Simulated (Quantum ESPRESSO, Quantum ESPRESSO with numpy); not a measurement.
Entries from a set of simulations; values are calculated unless marked as measured.

```cif
data_cas
_symmetry_space_group_name_H-M 'Fm-3m'
_symmetry_Int_Tables_number 225
_cell_length_a 5.6860
_cell_length_b 5.6860
_cell_length_c 5.6860
_cell_angle_alpha 90.000
_cell_angle_beta 90.000
_cell_angle_gamma 90.000
_cell_volume 183.83
loop_
_atom_site_label
_atom_site_type_symbol
_atom_site_symmetry_multiplicity
_atom_site_Wyckoff_symbol
_atom_site_fract_x
_atom_site_fract_y
_atom_site_fract_z
_atom_site_occupancy
Ca1 Ca 4 a 0.00000 0.00000 0.00000 1
S1 S 4 b 0.50000 0.00000 0.00000 1
_calc_subject 'Band extrema and thermoelectric coefficients of CaS (Oldhamite)'
_calc_method 'DFT PBE, scalar-relativistic, plane waves, GBRV ultrasoft pseudopotentials'
_calc_program 'Quantum ESPRESSO 7.5 and Quantum ESPRESSO with numpy post-processing'
_calc_settings_of_one_run 'cutoff 40 Ry, 8×8×8 k-mesh, fixed occupations, 16 bands'
_calc_cost '5 runs, 28 s in all on 4 MPI ranks of Intel Xeon Platinum 8488C (Sapphire Rapids), shared host (the runs of this entry)'
_calc_notes 'The database entry behind the starting cell differs from later determinations by our own check (0.1 to 0.3 % short, probably kX units). Semilocal functionals usually give gaps that are too small, and light masses that are too light along with them. Without spin–orbit coupling the valence top is threefold; the coupling would split off one band and change the heavy-hole masses.'
_calc_gap '2.355 eV, indirect'
_calc_valence_band_maximum 'Γ'
_calc_conduction_band_minimum 'X'
_calc_electron_masses_m '0.311, 0.311, 1.42'
_calc_electron_valleys '3'
_calc_hole_masses_along_100_from_the_top_branch_down_m '1.21, 1.21, 0.227'
_calc_hole_masses_along_111_from_the_top_branch_down_m '0.853, 0.853, 0.269'
_calc_seebeck_coefficient_at_300_k_n_type_1e19_cm_minus3_x_y_z '-308, -308, -308 µV/K'
_calc_seebeck_coefficient_at_300_k_p_type_1e19_cm_minus3_x_y_z '367, 367, 367 µV/K'
```

[Launcher and loader lines and one remark on files are left out of these logs.]

[Logs are printed without paths, hosts, clocks, repeated set-up lines and the standing remarks that a program may print on its own settings, such as how far it seeks lower states.]

[Hosts, paths, dates, database ids (printed as entryN), source tags and the programs' standing remarks are cut or masked in the printed files.]
